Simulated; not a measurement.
# The substitutional impurity As_F in LiF (Fm-3m) at charge −2

Wanted: the geometry of As_F at charge −2 in LiF (Fm-3m), and the states that it brings. We take a cell of 54 host atoms with 1 F taken out and 1 As put in.

Calculated with an electronic-structure code; plane-wave PAW DFT, PBEsol; relaxation and single points of a defect supercell at fixed charge in a uniform background.

**1. Starting point**

The cell holds 54 atoms: 27 Li, 26 F and 1 As. Cell: a = 8.499 Å, b = 8.499 Å, c = 8.499 Å, α = 60.0°, β = 60.0°, γ = 60.0°. It derives from LiF (space group Fm-3m). Nearest the centre at fractional (0.500, 0.500, 0.500): As28 at 0.00 Å, Li29 at 2.00 Å, Li35 at 2.00 Å, Li51 at 2.00 Å, Li47 at 2.00 Å, Li45 at 2.00 Å, Li33 at 2.00 Å, F12 at 2.83 Å. The cell carries charge −2.

Coordinates:

```xyz
54
Lattice="0.0000 6.0099 6.0099 6.0099 0.0000 6.0099 6.0099 6.0099 0.0000" Properties=species:S:1:pos:R:3 pbc="T T T"
Li    0.0000    0.0000    0.0000
F     2.0033    2.0033    2.0033
Li    2.0033    2.0033    0.0000
F     4.0066    4.0066    2.0033
Li    4.0066    4.0066    0.0000
F     6.0099    6.0099    2.0033
Li    2.0033    0.0000    2.0033
F     4.0066    2.0033    4.0066
Li    4.0066    2.0033    2.0033
F     6.0099    4.0066    4.0066
Li    6.0099    4.0066    2.0033
F     8.0132    6.0099    4.0066
Li    4.0066    0.0000    4.0066
F     6.0099    2.0033    6.0099
Li    6.0099    2.0033    4.0066
F     8.0132    4.0066    6.0099
Li    8.0132    4.0066    4.0066
F    10.0165    6.0099    6.0099
Li    0.0000    2.0033    2.0033
F     2.0033    4.0066    4.0066
Li    2.0033    4.0066    2.0033
F     4.0066    6.0099    4.0066
Li    4.0066    6.0099    2.0033
F     6.0099    8.0132    4.0066
Li    2.0033    2.0033    4.0066
F     4.0066    4.0066    6.0099
Li    4.0066    4.0066    4.0066
As    6.0099    6.0099    6.0099
Li    6.0099    6.0099    4.0066
F     8.0132    8.0132    6.0099
Li    4.0066    2.0033    6.0099
F     6.0099    4.0066    8.0132
Li    6.0099    4.0066    6.0099
F     8.0132    6.0099    8.0132
Li    8.0132    6.0099    6.0099
F    10.0165    8.0132    8.0132
Li    0.0000    4.0066    4.0066
F     2.0033    6.0099    6.0099
Li    2.0033    6.0099    4.0066
F     4.0066    8.0132    6.0099
Li    4.0066    8.0132    4.0066
F     6.0099   10.0165    6.0099
Li    2.0033    4.0066    6.0099
F     4.0066    6.0099    8.0132
Li    4.0066    6.0099    6.0099
F     6.0099    8.0132    8.0132
Li    6.0099    8.0132    6.0099
F     8.0132   10.0165    8.0132
Li    4.0066    4.0066    8.0132
F     6.0099    6.0099   10.0165
Li    6.0099    6.0099    8.0132
F     8.0132    8.0132   10.0165
Li    8.0132    8.0132    8.0132
F    10.0165   10.0165   10.0165
```

Known beforehand: the electronic dielectric constant, 2.09, and the static one, 9.46, from a response run on this crystal (DFPT, PBEsol) at that run's own cell.

The cell's shortest repeat is 8.5 Å.

**2. Relaxation, PBEsol**

Each atom starts 0.05 Å or so off its site in a random direction: a symmetric start keeps its symmetry, and would miss off-centre moves and Jahn–Teller distortions. Forces are taken at one point at (¼, ¼, ¼). The cell holds 2 electrons more than the neutral one, with a uniform background that keeps it neutral on the whole.

qm2.relax/input.yaml reads:

```yaml
crystal:
  lattice:
    - [0.0, 2.00329385, 2.00329385]
    - [2.00329385, 0.0, 2.00329385]
    - [2.00329385, 2.00329385, 0.0]
  atoms:
    - { symbol: Li, position: [0.0, 0.0, 0.0] }
    - { symbol: F, position: [0.5, 0.5, 0.5] }
  supercell: [3, 3, 3]
  defects: [{ substitution: { at: 27, symbol: As } }]
total_charge: -2
basis:
  ecutwfc: 420
  xc_grid: 2
hamiltonian:
  xc: pbesol
  pseudopotentials: { kind: paw, paw: { folder: soft_1 }, xc_functional: pbe }
kpoints:
  mp_grid: { grid: [1, 1, 1], shift: [0.25, 0.25, 0.25] }
scf:
  occupations: { method: fixed }
  max_iter: 60
output:
  forces: true
  charged_corrections: { epsilon: 2.09, static_epsilon: 9.46 }
relax:
  f_tol: 0.02
  max_steps: 80
  random_displacement: { amplitude: 0.05, seed: 4795 }
checkpoint:
  write: "../qm2.relax.run"
  compress: false
  write_wavefunctions: true
  write_every: 100000
```

Run with:

```console
$ dft run input.yaml --threads 4 --pin off --max-ram 7536MiB --backend cpu --events-out ev --progress --plain --runs-dir out
```

Numbers of over 12 decimals in the logs are rounded to 6 here.

The program printed:

```text
[... repeated set-up lines and file paths are left out, and long positions are rounded to six places ...]
Engine: dft, aarch64-unknown-linux-gnu
Pseudopotentials: kind: paw
Pseudopotential: Li, paw, valence charge 3, recommended cutoff 420 eV (normal), soft_1/Li.paw
Pseudopotential: F, paw, valence charge 7, recommended cutoff 420 eV (normal), soft_1/F.paw
Pseudopotential: As, paw, valence charge 15, recommended cutoff 420 eV (normal), soft_1/As.paw
Functional definition: PBEsol
  exchange = pbesol_x
  correlation = pbesol_c
Crystal: 54 atoms, lattice volume = 434.138 Å³
Basis set: ecut = 420 eV, 8441 PW (Γ), exchange–correlation on 120×120×120 points (8 copies of the dense FFT grid, shifted against one another)
Bands: 194, of which v1, the nominal top of the filled ones, is band 140 counted from 1 (139 counted from 0)
Symmetry: 1 space group operations
k-points: 1
Non-local potential: Li, projectors of the file, l = 0: 3, l = 1: 2, l = 2: 1
Non-local potential: F, projectors of the file, l = 0: 2, l = 1: 2, l = 2: 1
Non-local potential: As, projectors of the file, l = 0: 2, l = 1: 2, l = 2: 3, l = 3: 1
PAW form: soft (Blöchl's): semilocal exchange-correlation on the pseudo side does not see the compensation charge
PAW frozen core: F, regenerated for the run's functional, and the local potential with it (the file was generated under x = pbe(κ = 0.804, μ = 0.219515), c = pbe(β = 0.066725))
PAW frozen core: As, regenerated for the run's functional, and the local potential with it (the file was generated under x = pbe(κ = 0.804, μ = 0.219515), c = pbe(β = 0.066725))
PAW one-centre angular grid: Li, 110 points (default); XC on 64 Gauss nodes
PAW one-centre angular grid: F, 110 points (default); XC on 64 Gauss nodes
PAW one-centre angular grid: As, 590 points (default); XC on 64 Gauss nodes
Initial density: superposition of atomic densities (chi_scale 0.1, normalization cell, long waves 4 % of neutral atoms scaled as one to the charged cell's electrons (reshape's long-wave potential 1.04 eV rms, cloud 1.85 Å wide))
Initial wavefunctions: pseudopotential atomic-orbital guess
Functional: x = pbesol(κ = 0.804, μ = 0.123457), c = pbesol(β = 0.046)
SCF iter   1: F=—  HF=-31200.259393 eV  |F-HF|=—  |Δ(HF+E_count)|=         —  Δρ=1.15e-1  dr2=1.05e2  ethr=3.10e-3  ⟨swp⟩=5.0  Hψ=666  notcnv=0  defer=51
preconditioner: auto → Resta (q_TF=auto, 2.536 Å⁻¹)  ε∞=3.0  [insulator: Δε(μ)=5.484 eV  Ē_g=18.604 eV  n_scr=112 (ndim 8)  ℏωp=26.2 eV  f_vac=0.000  ε∞_Penn≈3.0]
SCF iter   2: F=—  HF=-31171.267901 eV  |F-HF|=—  |Δ(HF+E_count)|=    2.90e1  Δρ=4.93e-2  dr2=2.13e1  ethr=3.10e-3  ⟨swp⟩=4.0  Hψ=337  notcnv=0  defer=50
SCF iter   3: F=—  HF=-31164.250443 eV  |F-HF|=—  |Δ(HF+E_count)|=    7.02e0  Δρ=2.27e-2  dr2=4.04e0  ethr=3.10e-3  ⟨swp⟩=3.0  Hψ=328  notcnv=0  defer=51
SCF iter   4: F=—  HF=-31162.919816 eV  |F-HF|=—  |Δ(HF+E_count)|=    1.33e0  Δρ=7.77e-3  dr2=2.53e-1  ethr=1.44e-3  ⟨swp⟩=2.0  Hψ=323  notcnv=0  defer=51
SCF iter   5: F=—  HF=-31162.903661 eV  |F-HF|=—  |Δ(HF+E_count)|=   1.62e-2  Δρ=4.21e-3  dr2=6.27e-2  ethr=9.04e-5  ⟨swp⟩=4.0  Hψ=324  notcnv=0  defer=52
SCF iter   6: F=—  HF=-31162.884887 eV  |F-HF|=—  |Δ(HF+E_count)|=   1.88e-2  Δρ=1.15e-3  dr2=5.22e-3  ethr=2.24e-5  ⟨swp⟩=2.0  Hψ=317  notcnv=0  defer=52
SCF iter   7: F=—  HF=-31162.884136 eV  |F-HF|=—  |Δ(HF+E_count)|=   7.51e-4  Δρ=3.99e-4  dr2=6.79e-4  ethr=1.86e-6  ⟨swp⟩=2.0  Hψ=239  notcnv=0  defer=52
SCF iter   8: F=—  HF=-31162.884118 eV  |F-HF|=—  |Δ(HF+E_count)|=   1.76e-5  Δρ=1.08e-4  dr2=6.94e-5  ethr=2.43e-7  ⟨swp⟩=2.0  Hψ=261  notcnv=0  defer=52
SCF iter   9: F=-31162.884097 eV  HF=-31162.884106 eV  |F-HF|=9.12e-6  |Δ(HF+E_count)|=   1.17e-5  Δρ=5.74e-5  dr2=9.46e-6  ethr=3.57e-9  ⟨swp⟩=5.0  Hψ=593  notcnv=0
SCF 1 converged in 9 iterations: F = -31162.884097 eV  dr2 = 9.46e-6
  greatest PAW one-centre occupation: 1.000 electrons in one spin orbital (limit 2), on the Li atom at site 34 (counted from 0), in its partial waves of l = 0
relax step   1: F+E_penalty+E_count = -31162.88409731 eV  Δ(F+E_penalty+E_count) = +0.000e0 eV  max|allowed force component| = 1.799e0 eV/Å  Δτ_max = 0.0000 Å  (9 SCF iters, dr2 threshold 1.00e-5 eV, accepted)
[... the SCF cycles and remarks between the steps are left out from here to the last step ...]
relax step   2: F+E_penalty+E_count = -31165.46812703 eV  Δ(F+E_penalty+E_count) = -2.584e0 eV  max|allowed force component| = 1.105e0 eV/Å  Δτ_max = 0.1453 Å  (6 SCF iters, dr2 threshold 1.00e-4 eV, accepted)
relax step   3: F+E_penalty+E_count = -31166.48487995 eV  Δ(F+E_penalty+E_count) = -1.017e0 eV  max|allowed force component| = 4.779e-1 eV/Å  Δτ_max = 0.1687 Å  (7 SCF iters, dr2 threshold 7.63e-5 eV, accepted)
relax step   4: F+E_penalty+E_count = -31166.61769041 eV  Δ(F+E_penalty+E_count) = -1.328e-1 eV  max|allowed force component| = 2.771e-1 eV/Å  Δτ_max = 0.2000 Å  (6 SCF iters, dr2 threshold 4.27e-5 eV, accepted)
relax step   5: F+E_penalty+E_count = -31166.73101784 eV  Δ(F+E_penalty+E_count) = -1.133e-1 eV  max|allowed force component| = 2.142e-1 eV/Å  Δτ_max = 0.2000 Å  (6 SCF iters, dr2 threshold 1.44e-5 eV, accepted)
relax step   6: F+E_penalty+E_count = -31166.79906526 eV  Δ(F+E_penalty+E_count) = -6.805e-2 eV  max|allowed force component| = 1.513e-1 eV/Å  Δτ_max = 0.1933 Å  (6 SCF iters, dr2 threshold 1.54e-5 eV, accepted)
relax step   7: F+E_penalty+E_count = -31166.82496631 eV  Δ(F+E_penalty+E_count) = -2.590e-2 eV  max|allowed force component| = 7.570e-2 eV/Å  Δτ_max = 0.2000 Å  (6 SCF iters, dr2 threshold 1.14e-5 eV, accepted)
relax step   8: F+E_penalty+E_count = -31166.85815503 eV  Δ(F+E_penalty+E_count) = -3.319e-2 eV  max|allowed force component| = 4.279e-2 eV/Å  Δτ_max = 0.2000 Å  (8 SCF iters, dr2 threshold 1.43e-6 eV, accepted)
relax step   9: F+E_penalty+E_count = -31166.84846713 eV  Δ(F+E_penalty+E_count) = +9.688e-3 eV  max|allowed force component| = 1.373e-1 eV/Å  Δτ_max = 0.1918 Å  (8 SCF iters, dr2 threshold 4.58e-7 eV, rejected (line search))
relax step  10: F+E_penalty+E_count = -31166.87772824 eV  Δ(F+E_penalty+E_count) = -1.957e-2 eV  max|allowed force component| = 1.295e-2 eV/Å  Δτ_max = 0.0959 Å  (8 SCF iters, accepted)
relax step  11: F+E_penalty+E_count = -31166.87678921 eV  Δ(F+E_penalty+E_count) = +9.390e-4 eV  max|allowed force component| = 8.120e-2 eV/Å  Δτ_max = 0.0705 Å  (8 SCF iters, rejected (line search))
relax step  12: F+E_penalty+E_count = -31166.87983233 eV  Δ(F+E_penalty+E_count) = -2.104e-3 eV  max|allowed force component| = 7.591e-2 eV/Å  Δτ_max = 0.0342 Å  (8 SCF iters, accepted)
relax step  13: F+E_penalty+E_count = -31166.88089527 eV  Δ(F+E_penalty+E_count) = -1.063e-3 eV  max|allowed force component| = 1.595e-2 eV/Å  Δτ_max = 0.0231 Å  (6 SCF iters, dr2 threshold 5.27e-7 eV, accepted)
iter 1 solved again at ethr=4.22e-11 eV; its pass at ethr=3.10e-3 eV (dr2=1.18e-7 eV) is discarded
SCF iter   1: F=—  HF=-31166.880890 eV  |F-HF|=—  |Δ(HF+E_count)|=         —  Δρ=6.42e-6  dr2=1.18e-7  ethr=4.22e-11  ⟨swp⟩=1.0  Hψ=451  notcnv=0  defer=46
SCF iter   2: F=-31166.880895 eV  HF=-31166.880895 eV  |F-HF|=1.55e-8  |Δ(HF+E_count)|=   5.22e-6  Δρ=3.68e-6  dr2=3.84e-8  ethr=3.57e-11  ⟨swp⟩=2.0  Hψ=488  notcnv=0
SCF 14 converged in 2 iterations: F = -31166.880895 eV  dr2 = 3.84e-8
relax step  14: F+E_penalty+E_count = -31166.88089529 eV  Δ(F+E_penalty+E_count) = -2.651e-8 eV  max|allowed force component| = 1.594e-2 eV/Å  Δτ_max = 0.0000 Å  (2 SCF iters, accepted)
NSCF: frozen V_eff on 1 k-points
the band table was solved once a step of the walk had ended and its energy, with any forces and stress, was formed, with the checks that follow a solve (893 applications of the Hamiltonian). They found nothing against the state; [...]
SCF converged after 2 iterations
Free energy (F): -31166.880895 eV
Harris-Foulkes:  -31166.880895 eV  (|F-HF|=1.55e-8)
Internal energy: -31166.880895 eV  (E = F + TS)
E sigma→0 (E₀):  -31166.880895 eV
Fermi energy:    7.166805 eV
--- Per-component energies (eV) ---
  E_band       = -3246.055025
  E_kinetic    = 5779.336432
  E_local      = -18871.886380  (includes V_loc(G=0)·N_el)
  E_nonlocal   = 1372.524273
  E_hartree    = 6969.144850
  E_xc         = -2336.953950
  E_vxc        = -3003.196842  (∫ρ·V_xc dr)
  E_paw        = -7744.104150  (= ΣΔE_a)
  E_vpaw       = -2461.148895  (= ΣTr[D̂ρ^β])
  E_aug_tail   = 0.025302  (compensation charges beyond the density's cutoff)
  E_ewald      = -16337.037212
  E_core_change = 2.069939  (= ΣΔE_core)
  E_smearing   = -0.000000  (= −TS)
  E_closure    = 0.000000  (closes the sum)
  E_deformation_potential = -32.651874  (in the stress; not in F)
  Σ components = -31166.880895   (vs F -31166.880895, Δ=0.00e0)
--- Forces (eV/Å), atoms counted from 1 ---
  atom   1  Li    -0.00097627     0.00438951     0.00246513
  atom   2  F     -0.00214806    -0.00655733    -0.00393208
  [... 7 atoms left out ...]
  atom  10  F      0.00565702     0.00422359     0.00059750
  [... 13 atoms left out ...]
  atom  24  F     -0.00636042     0.00450951     0.00666206
  [... 3 atoms left out ...]
  atom  28  As     0.00024946     0.00297133    -0.00217133
  atom  29  Li    -0.00045994    -0.00296140    -0.00124091
  [... 2 atoms left out ...]
  atom  32  F     -0.00898049     0.00616026     0.00352876
  atom  33  Li    -0.00285238    -0.00515244     0.00161502
  [... 1 atom left out ...]
  atom  35  Li     0.00130988     0.00030684     0.00326122
  [... 9 atoms left out ...]
  atom  45  Li    -0.00261890    -0.00144498    -0.00045133
  [... 1 atom left out ...]
  atom  47  Li     0.00334186    -0.00375830     0.00185974
  [... 3 atoms left out ...]
  atom  51  Li     0.00353553     0.00163372     0.00077773
  [... 3 atoms left out ...]
  max |Σ_I F_I| component: 1.46e-4 eV/Å
--- Charged-cell corrections in eV (Makov–Payne, q = -2.000 e, ε = 9.460) ---
  F (periodic)     = -31166.880895  (uncorrected; the corrections below are reported, never added to it)
  E_corr1          = +1.161237  (monopole, q²α_M/2εL)
  F Makov-Payne    = -31165.719658  (F + E_corr1; no measured alignment; for a localised charge, not one spread in a band: unchecked)
  no potential alignment in this run, which stands beside a crystal: run the host's input off dft write-host-input, and read the two finished runs by dft place-levels (neither reads a slab, a wire or a sheet, whose cell leaves a vacuum)
--- Band table (eV) ---
  k-point 0: bands = ["-39.3404", "-39.2266", "-39.1132", "-39.0933", [... 186 left out ...] "18.6966", "18.8267", "18.8781", "19.0463"]
--- Relaxed structure (14 steps of the walk, 12 accepted, 0 SCFs on fresh bases) ---
  F+E_penalty+E_count = -31166.88089529 eV   max|allowed force component| = 1.594e-2 eV/Å
  atoms:
    - { symbol: Li, position: [-0.007100, 0.004257, 0.004171] }
    - { symbol: F, position: [0.164797, 0.167732, 0.167561] }
    [... 7 atoms left out ...]
    - { symbol: F, position: [0.116927, 0.496327, 0.496056] }
    [... 13 atoms left out ...]
    - { symbol: F, position: [0.499557, 0.145913, 0.857525] }
    [... 3 atoms left out ...]
    - { symbol: As, position: [0.460836, 0.495245, 0.496377] }
    - { symbol: Li, position: [0.361246, 0.250123, 0.700205] }
    [... 2 atoms left out ...]
    - { symbol: F, position: [0.499510, 0.856944, 0.146748] }
    - { symbol: Li, position: [0.360535, 0.699855, 0.251756] }
    [... 1 atom left out ...]
    - { symbol: Li, position: [0.333418, 0.678463, 0.679204] }
    [... 9 atoms left out ...]
    - { symbol: Li, position: [0.719974, 0.319608, 0.319524] }
    [... 1 atom left out ...]
    - { symbol: Li, position: [0.665787, 0.334345, 0.669838] }
    [... 3 atoms left out ...]
    - { symbol: Li, position: [0.665176, 0.669561, 0.334802] }
    [... 3 atoms left out ...]
```

Run time: 44 s. Hardware: 4 threads of Arm Neoverse V2, shared host; peak memory 0.81 GiB.

The steps of the relaxation:

| step | energy less that of the first step (eV) | largest force component (eV/Å) |
| --- | --- | --- |
| 1 | 0.0000 | 1.7989 |
| 2 | -2.5840 | 1.1049 |
| 3 | -3.6008 | 0.4779 |
| 4 | -3.7336 | 0.2771 |
| 5 | -3.8469 | 0.2142 |
| 6 | -3.9150 | 0.1513 |
| 7 | -3.9409 | 0.0757 |
| 8 | -3.9741 | 0.0428 |
| 9 | -3.9644 | 0.1373 |
| 10 | -3.9936 | 0.0129 |
| 11 | -3.9927 | 0.0812 |
| 12 | -3.9957 | 0.0759 |
| 13 | -3.9968 | 0.0159 |
| 14 | -3.9968 | 0.0159 |

Relaxation steps 9, 11 were tried and not accepted.

The atoms that moved most (Å, from the sites as typed, ahead of the random displacement, the mean shift of all atoms taken out):

| atom | dx | dy | dz | length |
| --- | --- | --- | --- | --- |
| Li17 | -0.536 | 0.401 | 0.400 | 0.780 |
| Li27 | 0.349 | 0.332 | 0.331 | 0.584 |
| Li29 | -0.297 | 0.368 | -0.332 | 0.578 |
| Li33 | -0.289 | -0.328 | 0.363 | 0.568 |
| F10 | -0.044 | -0.324 | -0.321 | 0.458 |
| Li45 | -0.164 | 0.236 | 0.238 | 0.373 |
| As28 | -0.049 | -0.258 | -0.264 | 0.373 |
| F22 | -0.152 | 0.105 | -0.289 | 0.343 |

The largest force component ends at 0.0159 eV/Å, within the tolerance of 0.02 eV/Å. The energy fell by 4.00 eV, counted from the randomly displaced start.

Neighbours of As28 at the end:

| atom | distance (Å) |
| --- | --- |
| Li29 | 2.179 |
| Li33 | 2.179 |
| Li45 | 2.233 |
| Li35 | 2.250 |
| Li47 | 2.291 |
| Li51 | 2.291 |
| Li17 | 2.429 |
| Li27 | 2.561 |

(Part 1 of 2 ends here.)

[Logs are printed without paths, hosts, clocks, repeated set-up lines and the standing remarks that a program may print on its own settings, such as how far it seeks lower states.]

[Hosts, paths, dates, database ids (printed as entryN), source tags and the programs' standing remarks are cut or masked in the printed files.]

[A defect's name tells the site on which it was built; relaxed atoms can leave that site.]

[For some hosts the program warned that the k-mesh of the response run may be too coarse for force constants and the static dielectric constant; such warnings are not shown here.]
